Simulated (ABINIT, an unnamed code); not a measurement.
## Ho: heat capacity C_V against temperature, fitted and tested on a withheld row

System: Ho, 2 Ho in the cell, space group P6_3/mmc. Cell as run: a = 3.518, b = 3.518, c = 5.504 Å, angles 90.0, 90.0, 120.0°, 2 atoms.

Method: DFT PBEsol, scalar-relativistic, plane waves, PseudoDojo norm-conserving, 4f in core pseudopotentials (the lanthanide files made for PBE) (ABINIT 10.8.3). Settings shared by all rows: cutoff 21 Ha, 9×9×6 k-mesh, nonlocal form Legendre, Gaussian occupations, smearing width 0.01 Ha, 3×3×2 q-mesh, DOS mesh 15×15×8. The files freeze the 4f shell of Ho into the core, so its moment is left out. The base run prints -0.54 GPa, mostly the error of a finite basis; the relaxation, with a smoothed and higher cutoff, had brought the cell to rest. λ is 0.97 by tetrahedra on the dense mesh and 0.79 by the unnamed code's sums without a broadening; neither is converged in the meshes. These are harmonic frequencies at zero temperature: anharmonic shifts and linewidths and thermal expansion are left out. Spin-orbit coupling is left out, which can matter for the heavy elements here. The 4f electrons are frozen in the core as for a trivalent ion, in files made for PBE, so their moments and any magnetic order are left out. The cutoff lies under the value recommended for these files.

Harmonic thermodynamic functions per atom, summed over the density of states scaled to three modes an atom; melting is ignored.

Results; the value marked ? is withheld:

```csv
temperature (K),heat capacity C_V (J/mol-atom/K)
0,0.00
50,16.48
100,22.31
200,24.24
300,24.63
400,24.76
500,24.83
600,24.86
700,24.88
800,24.90
900,24.91
1000,?
```

**Question.** Fit the rows given and predict the heat capacity C_V at temperature = 1000 K.

**Law.** At high temperature the harmonic heat capacity approaches 3R as C_V = 3R (1 − Θ²/20T² + b/T⁴), a parabola in 1/T², with Θ the second-moment Debye temperature. Only rows above 0.85 × 3R are used. In symbols, C_V = c0 + c1 w + c2 w², w = 10⁴/T², with heat capacity C_V in J/mol-atom/K.

**Fit.** Least squares on 9 rows gives c0 = 24.9422, c1 = -2.8647 and c2 = 0.23257.

```csv
temperature (K),w,computed,fit,computed − fit
100,1,22.31,22.310,0.000
200,0.25,24.24,24.241,-0.001
300,0.11111,24.63,24.627,0.003
400,0.0625,24.76,24.764,-0.004
500,0.04,24.83,24.828,0.002
600,0.027778,24.86,24.863,-0.003
700,0.020408,24.88,24.884,-0.004
800,0.015625,24.90,24.897,0.003
900,0.012346,24.91,24.907,0.003
```

The intercept, 24.94, stands against 3R = 24.94 J/(mol K). From the linear term, Θ = √(−20 × 10⁴ c1 / c0) = 152 K.

**Prediction.** At temperature = 1000 K, w = 0.01, so the law predicts 24.914 J/mol-atom/K. The computed value is 24.92 J/mol-atom/K, within one unit of its last digit of the prediction. The row lies beyond the fitted rows, so this is an extrapolation. The miss is of the size of the rounding of the printed values.

Wall times in the study that this comes from, which may hold more runs than are used here (ABINIT, PBEsol, Ho, 2 atoms, k-mesh 9×9×6, cutoff 21 Ha), on shared hosts:

| run | q-mesh | hardware | wall time |
| --- | --- | --- | --- |
| single point | – | 4 MPI ranks of Intel Xeon 6975P-C (Granite Rapids) | 15 s |
| phonons by linear response | 3×3×2 | 4 MPI ranks of Intel Xeon 6975P-C (Granite Rapids) | 16 min |
| phonon density of states | 3×3×2 | 1 thread of Intel Xeon 6975P-C (Granite Rapids) | 0.74 s |

Each time is that of one step. Some steps read the files of earlier runs, which need not all be listed here.

[Host names and launcher messages were left out of these logs when they were recorded.]

[Logs are printed without paths, hosts, clocks, repeated set-up lines and the standing remarks that a program may print on its own settings, such as how far it seeks lower states.]

[Hosts, paths, dates, database ids (printed as entryN), source tags and the programs' standing remarks are cut or masked in the printed files.]
